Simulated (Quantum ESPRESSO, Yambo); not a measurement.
Four G0W0 runs on BAs (F-43m).

```
B As
1.0
     0.00000    2.38850    2.38850
     2.38850    0.00000    2.38850
     2.38850    2.38850    0.00000
B As
1 1
Direct
  0.00000 0.00000 0.00000
  0.25000 0.25000 0.25000
```

The cell and positions come from the Crystallography Open Database and are kept as given unless a step says otherwise.

Program: Yambo 5.3.0; PBE start, 4×4×4 mesh, Godby-Needs plasmon pole.

```
bands  screening cutoff (eV)  gap on the mesh (eV)
   94                  210.9                 1.952
  334                  210.9                 2.026
   94                  353.7                 1.953
```

Q: If the two steps added up, what gap would 334 bands at 353.7 eV give? Do they add up?

From the first row, the second adds +0.074 eV and the third +0.001 eV, so the sum predicts 1.952 +0.074 +0.001 = 2.027 eV. The run gave 2.038 eV, +0.011 eV from that. The steps nearly add up here.

Limits: not at the basis limit; no spin-orbit coupling; coarse k mesh.

Measured cost of this study's runs, whether or not they are used above (PBE, BAs, 2 atoms, cutoff 100 Ry), all on 4 MPI ranks of Arm Neoverse V1, shared host:

| program | run | k-mesh | bands | wall time |
| --- | --- | --- | --- | --- |
| Quantum ESPRESSO's pw.x | SCF | 8×8×8 | – | 11 s |
| Quantum ESPRESSO's pw.x | states at fixed density | 4×4×4 | 334 | 31 s |

Each time is that of one step. Some steps read the files of earlier runs, which need not all be listed here.

[Paths, hosts, dates, memory and timing lines, banners, echoed tables and standing remarks are left out of the program output.]

[Logs are printed without paths, hosts, clocks, repeated set-up lines and the standing remarks that a program may print on its own settings, such as how far it seeks lower states.]

[Runs of the session that timed out or met a known fault of the program may be left out.]

[Hosts, paths, dates, database ids (printed as entryN), source tags and the programs' standing remarks are cut or masked in the printed files.]

[This study's Quantum ESPRESSO runs used version 7.5.]
